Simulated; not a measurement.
# Screening in ZnGeN2 (Pna2_1), part 2 of 2

Wanted: ε∞ of ZnGeN2 (Pna2_1) from perturbation theory, a sum over states and the RPA step of G0W0, with cost.

Linear response on LDA, plane waves, PAW. Known limits of the many-body steps: not at the basis limit; d shell near the gap, gap tends to lie low; no spin-orbit coupling; coarse k mesh.

So far. Step 2 (Response to a homogeneous field): One over ε∞ averages 0.17, under the quarter of exact exchange in PBE0, which by this rule of thumb may open the gap too far.

## 3. Independent-particle spectrum

The independent-particle spectrum shows where the oscillator strength lies, before excitons and local fields.

This step: independent-particle optics on LDA, plane waves, PAW; PAW set soft_1.

input.yaml reads:

```yaml
crystal:
  lattice:
    - [5.454, 0.0, 0.0]
    - [0.0, 6.441, 0.0]
    - [0.0, 0.0, 5.194]
  atoms:
    - { symbol: Zn, position: [0.0843486068, 0.6248769667, -0.0005275035] }
    - { symbol: Zn, position: [0.9156513932, 0.3751230333, 0.4994724965] }
    - { symbol: Zn, position: [0.4156513932, 0.1248769667, 0.4994724965] }
    - { symbol: Zn, position: [0.5843486068, 0.8751230333, -0.0005275035] }
    - { symbol: Ge, position: [0.0770975227, 0.1254331051, -0.0002109322] }
    - { symbol: Ge, position: [0.9229024773, 0.8745668949, 0.4997890678] }
    - { symbol: Ge, position: [0.4229024773, 0.6254331051, 0.4997890678] }
    - { symbol: Ge, position: [0.5770975227, 0.3745668949, -0.0002109322] }
    - { symbol: "N", position: [0.0667369332, 0.1109544762, 0.3597355491] }
    - { symbol: "N", position: [0.9332630668, 0.8890455238, 0.8597355491] }
    - { symbol: "N", position: [0.4332630668, 0.6109544762, 0.8597355491] }
    - { symbol: "N", position: [0.5667369332, 0.3890455238, 0.3597355491] }
    - { symbol: "N", position: [0.0967660613, 0.6393794508, 0.3910028866] }
    - { symbol: "N", position: [0.9032339387, 0.3606205492, 0.8910028866] }
    - { symbol: "N", position: [0.4032339387, 0.1393794508, 0.8910028866] }
    - { symbol: "N", position: [0.5967660613, 0.8606205492, 0.3910028866] }
kpoints:
  mp_grid: { grid: [4, 4, 4] }
hamiltonian:
  xc: lda
  pseudopotentials: { kind: paw, paw: { folder: soft_1 }, xc_functional: pbe }
scf:
  occupations: { method: fixed }
  n_extra_bands: 125
output:
  optics: { e_range: [0, 25], de: 0.1, sigma: 0.2 }
```

Started as:

```
dft run input.yaml --threads 3 --pin off --max-ram 92160MiB --backend cuda --events-out ev --progress --plain --runs-dir out --devices 1 --max-vram 13GiB
```

Numbers of over 12 decimals in the logs are rounded to 6 here.

Log:

```text
[...]
GPUs: using 1 of 1 available (devices: 1).
[...]
GPU FFT provider: cuFFT
GPU libraries: cuBLAS 13.8.2, cuFFT 12.4.0, cuSOLVER 12.3.4
Crystal: 16 atoms, lattice volume = 182.461 Å³
Basis set: ecut = 420 eV, 3603 PW (Γ)
Bands: 197, of which v1, the nominal top of the filled ones, is band 72 counted from 1 (71 counted from 0)
Symmetry: 4 space group operations
[...]
k-points: 27 of 64 (time reversal used)
[...]
GPU buffer pool allocated for 64800 grid points (all kernels)
[...]
SCF iter   1: F=—  HF=-32848.914704 eV  |F-HF|=—  |Δ(HF+E_count)|=         —  Δρ=9.71e-2  dr2=1.64e1  ethr=3.10e-3  ⟨swp⟩=4.1  Hψ=19018  notcnv=0  defer=3284
[...]
SCF iter  13: F=-32844.037009 eV  HF=-32844.037009 eV  |F-HF|=0.00e0  |Δ(HF+E_count)|=  7.28e-12  Δρ=7.73e-8  dr2=5.92e-12  ethr=1.00e-12  ⟨swp⟩=13.8  Hψ=46095  notcnv=0
SCF 1 converged in 13 iterations: F = -32844.037009 eV  dr2 = 5.92e-12
[...]
Optics k sum: 0 of 27 k-points
Optics k sum: 2 of 27 k-points
[...]
Optics k sum: 27 of 27 k-points
[...]
SCF converged after 13 iterations
Free energy (F): -32844.037009 eV
[...]
Internal energy: -32844.037009 eV  (E = F + TS)
E sigma→0 (E₀):  -32844.037009 eV
Fermi energy:    9.334765 eV
[...]
--- Band table (eV; the first three rows and the last of 27) ---
  k-point 0: bands = [... 68 lower, 8.8103, 9.2400, 9.2648, 9.3348, 11.1726, 13.4376, 14.2075, 14.4778, ... 121 higher]
  k-point 1: bands = [... 68 lower, 8.7908, 8.8227, 9.1211, 9.2110, 12.2863, 13.3613, 13.4595, 14.1900, ... 121 higher]
  k-point 2: bands = [... 68 lower, 8.8832, 8.8832, 8.9618, 8.9618, 13.2543, 13.2543, 13.5623, 13.5623, ... 121 higher]
  k-point 26: bands = [... 68 lower, 8.3364, 8.3364, 8.4954, 8.4954, 14.0925, 14.0925, 14.3600, 14.3600, ... 121 higher]
```

The job ended after 2.2 min (1 × NVIDIA H100 80GB HBM3 (shared by 6 runs) with 3 threads of AMD EPYC 7R13 (Zen 3), shared host; peak memory 4 GiB; 3.4 min of CPU time).

This step gave:

```
ε∞ without local fields (xx, yy, zz)                                   : 6.256, 6.231, 6.347
electrons in the f-sum (xx, yy, zz)                                    : 68.33, 68.35, 68.34
bands in the explicit sum (the static value is completed to all bands) : 197
```

The sum gives ε∞ = 6.26, 6.23 and 6.35 without local fields.

The ε₂ has structure finer than the step of the table below, so its rows give means over 0.5 eV, whole bins alone (the curve runs from 0 to 25 eV). Peaks (eV: height): xx 7.50: 7.48; yy 5.70: 6.98, 7.50: 7.28, 8.90: 7.44, 10.70: 6.84; zz 5.60: 8.54, 10.00: 6.69.

Independent particles, no local fields, Gaussian width 0.2 eV. The ε₂ by photon energy; means over each step:

```csv
photon energy (eV),xx,yy,zz
1.0,0,0,0
1.5,0.0257,0.0107,0.00841
2.0,0.601,0.470,0.474
2.5,1.14,1.09,1.19
3.0,1.32,1.33,1.48
3.5,1.47,1.51,1.69
4.0,1.73,1.80,1.98
4.5,3.22,2.80,2.93
5.0,5.24,4.96,4.87
5.5,5.91,6.45,7.76
6.0,6.50,6.52,7.29
6.5,6.20,5.95,6.65
7.0,6.09,6.23,6.15
7.5,7.19,6.98,6.52
8.0,6.54,6.51,6.09
8.5,6.83,7.31,5.58
9.0,6.68,7.26,6.36
9.5,6.77,6.30,6.21
10.0,6.52,5.97,6.50
10.5,6.16,6.59,6.44
11.0,5.48,5.93,6.38
11.5,4.18,4.57,5.26
12.0,3.84,3.76,4.12
12.5,3.33,3.17,3.19
13.0,2.93,2.90,2.63
13.5,2.39,2.55,2.27
14.0,2.00,2.05,1.84
14.5,1.77,1.59,1.59
15.0,1.49,1.38,1.40
15.5,1.33,1.23,1.23
16.0,1.13,1.05,1.10
16.5,0.934,0.882,0.960
17.0,0.738,0.713,0.771
17.5,0.636,0.665,0.708
18.0,0.640,0.659,0.669
18.5,0.608,0.596,0.572
19.0,0.560,0.532,0.533
19.5,0.513,0.500,0.516
20.0,0.501,0.473,0.475
20.5,0.486,0.467,0.458
21.0,0.462,0.450,0.431
21.5,0.432,0.431,0.388
22.0,0.400,0.392,0.366
22.5,0.401,0.396,0.391
23.0,0.375,0.373,0.398
23.5,0.341,0.353,0.386
24.0,0.326,0.342,0.376
24.5,0.316,0.338,0.370
```

Independent particles, no local fields, Gaussian width 0.2 eV. The loss function by photon energy; read off at these points:

```csv
photon energy (eV),xx,yy,zz
1.0,0,0,0
2.0,0.0118,0.00873,0.00803
3.0,0.0257,0.0255,0.0268
4.0,0.0261,0.0276,0.0295
5.0,0.0605,0.0507,0.0439
6.0,0.0833,0.0928,0.0993
7.0,0.102,0.0970,0.123
8.0,0.131,0.120,0.148
9.0,0.142,0.132,0.140
10.0,0.151,0.165,0.147
11.0,0.161,0.154,0.151
12.0,0.226,0.218,0.186
13.0,0.251,0.259,0.250
14.0,0.328,0.281,0.306
15.0,0.402,0.417,0.427
16.0,0.489,0.506,0.550
17.0,0.687,0.741,0.729
18.0,1.19,1.17,1.08
19.0,1.58,1.67,1.71
20.0,2.00,2.14,2.09
21.0,2.07,2.11,2.25
21.5,2.16,2.13,2.36
21.7,2.17,2.18,2.29
21.8,2.17,2.18,2.22
22.0,2.09,2.07,2.04
23.0,1.89,1.79,1.64
24.0,1.45,1.40,1.43
25.0,1.04,1.12,1.29
```

## 4. RPA screening from the G0W0 run

Now the one-shot GW correction: screening in the RPA, then the self-energy of the levels asked for. This step takes PAW set soft_1 files.

This step: G0W0 on LDA, plane waves, PAW; PAW set soft_1.

Edit input.yaml of step 3 so:

```diff
@@ -23,3 +23,3 @@
 kpoints:
-  mp_grid: { grid: [4, 4, 4] }
+  mp_grid: { grid: [4, 2, 4] }
 hamiltonian:
@@ -29,4 +29,7 @@
   occupations: { method: fixed }
-  n_extra_bands: 125
-output:
-  optics: { e_range: [0, 25], de: 0.1, sigma: 0.2 }
+gw:
+  n_empty_bands: 1000
+  ecut_chi: 180.0
+  qp_bands: [v4, c4]
+  qp_kpoints: band_edges
+  screening: { model: contour_deformation }
```

Log:

```text
GPUs: using 1 of 1 available (devices: 1).
[...]
GPU FFT provider: cuFFT
GPU libraries: cuBLAS 13.8.2, cuFFT 12.4.0, cuSOLVER 12.3.4
Crystal: 16 atoms, lattice volume = 182.461 Å³
Basis set: ecut = 420 eV, 3603 PW (Γ)
Bands: 88, of which v1, the nominal top of the filled ones, is band 72 counted from 1 (71 counted from 0)
Symmetry: 4 space group operations
[...]
k-points: 18 of 32 (time reversal used)
[...]
0    76     14.4799   -11.1969    -5.0199   -17.1390  0.7875    15.4162    15.4020  root
[...]
16    73     13.8611   -10.8991    -4.7251   -16.4405  0.7931    14.6871    14.6773  root
    16    74     13.9297   -10.8918    -4.7273   -16.4329  0.7929    14.7532    14.7435  root
    16    75     13.9890   -10.7145    -4.6215   -16.1371  0.7962    14.7992    14.7900  root
    16    76     14.2472   -10.4057    -4.6925   -15.8998  0.7936    15.0584    15.0488  root
[key lines of the parts left out:]
SCF converged after 11 iterations
Free energy (F): -32843.973731 eV
Fermi energy:    9.339304 eV
```

The job ended after 3.5 min (1 × NVIDIA H100 80GB HBM3 (shared by 6 runs) with 3 threads; peak memory 5.1 GiB).

Numbers from this step:

| Item | Value |
| --- | --- |
| bands summed | 1072 |
| RPA ε∞ on this mesh (eigenvalues) | 6.201, 6.266, 6.621 |
| plane waves in the screening matrix | 979 |
| G0W0 gap on the mesh | 3.056 eV |
| k of the valence top | 0, 0, 0 |
| k of the conduction bottom | 0, 0, 0 |
| starting gap on the mesh | 1.837 eV |
| least direct G0W0 gap on the computed points | 3.056 eV |

The gap on the mesh goes from 1.84 eV to 3.06 eV, a correction of +1.22 eV. Between the two edge states, bare exchange in place of the xc potential would open the gap by 8.37 eV, and correlation takes back 7.15 eV.

Mean over the mesh in bins of 0.25 1/Å. Static inverse dielectric function, diagonal against length of q+G:

length of q+G (Å⁻¹), static inverse dielectric function, diagonal and a bar from the least value:
```
     0.30      0.194 
     0.53      0.235 ##
     0.76      0.281 ###
     1.02      0.343 ######
     1.26      0.404 ########
     1.53      0.469 ##########
     1.75      0.522 #############
     2.01      0.579 ###############
     2.26      0.632 #################
     2.52      0.683 ###################
     2.76      0.724 ####################
     3.01      0.760 ######################
     3.26      0.792 #######################
     3.50      0.819 ########################
     3.75      0.843 #########################
     4.00      0.865 ##########################
     4.25      0.883 ##########################
     4.50      0.900 ###########################
     4.75      0.915 ############################
     5.00      0.928 ############################
     5.25      0.939 ############################
     5.50      0.949 #############################
     5.75      0.958 #############################
     6.00      0.965 #############################
     6.25      0.971 ##############################
     6.50      0.976 ##############################
     6.75      0.980 ##############################
```

## 5. The values together

Times are wall times on 1 × NVIDIA H100 80GB HBM3 (shared by 6 runs) with 3 threads of AMD EPYC 7R13 (Zen 3), shared host, good to a factor of about two.

```csv
method,mesh,"ε∞, low",middle,high,mean,time
perturbation theory (local fields and xc kernel),4×4×4 (response on 1440 points),5.96,6.00,6.10,6.02,2.6 min
sum over states (no local fields),4×4×4,6.23,6.26,6.35,6.28,2.2 min
"RPA with local fields, on the GW mesh",4×2×4,6.20,6.27,6.62,6.36,3.5 min
```

## 6. Outcome

| Property | Result |
| --- | --- |
| perturbation theory (local fields and xc kernel) | 5.96, 6.00, 6.10 |
| sum over states (no local fields) | 6.23, 6.26, 6.35 |
| RPA with local fields, on the GW mesh | 6.20, 6.27, 6.62 |

What this shows: Mean Born effective charge: Zn1 1.96, Ge5 3.18, N9 -2.57, N13 -2.58 e. The ε₂ (xx) has its highest peak at 7.5 eV. The loss function (xx) has its highest peak at 21.7 eV. The sum without local fields gives 6.28 in the mean against 6.02 by perturbation theory; local fields lower ε∞ and the xc kernel gives part of it back, though the sum also carries the error of its own mesh. The RPA values on the 4×2×4 mesh average 1.06 times those of perturbation theory (means 6.36 and 6.02). Without the xc kernel RPA should lie a little lower; it lies higher here. Perturbation theory sums its response on a denser mesh of its own, so the coarser sum of the GW run is the likely cause. LDA usually puts the gap too low, which tends to raise ε∞. Ions are clamped, so the lattice part of the static constant is not in these numbers.

[Paths, hosts, dates, memory and timing lines, banners, echoed tables and standing remarks are left out of the program output.]

[Logs are printed without paths, hosts, clocks, repeated set-up lines and the standing remarks that a program may print on its own settings, such as how far it seeks lower states.]

[Runs of the session that timed out or met a known fault of the program may be left out.]

[Cells called generated may have been cut or substituted from an entry of the Crystallography Open Database or the Materials Project.]

[Hosts, paths, dates, database ids (printed as entryN), source tags and the programs' standing remarks are cut or masked in the printed files.]
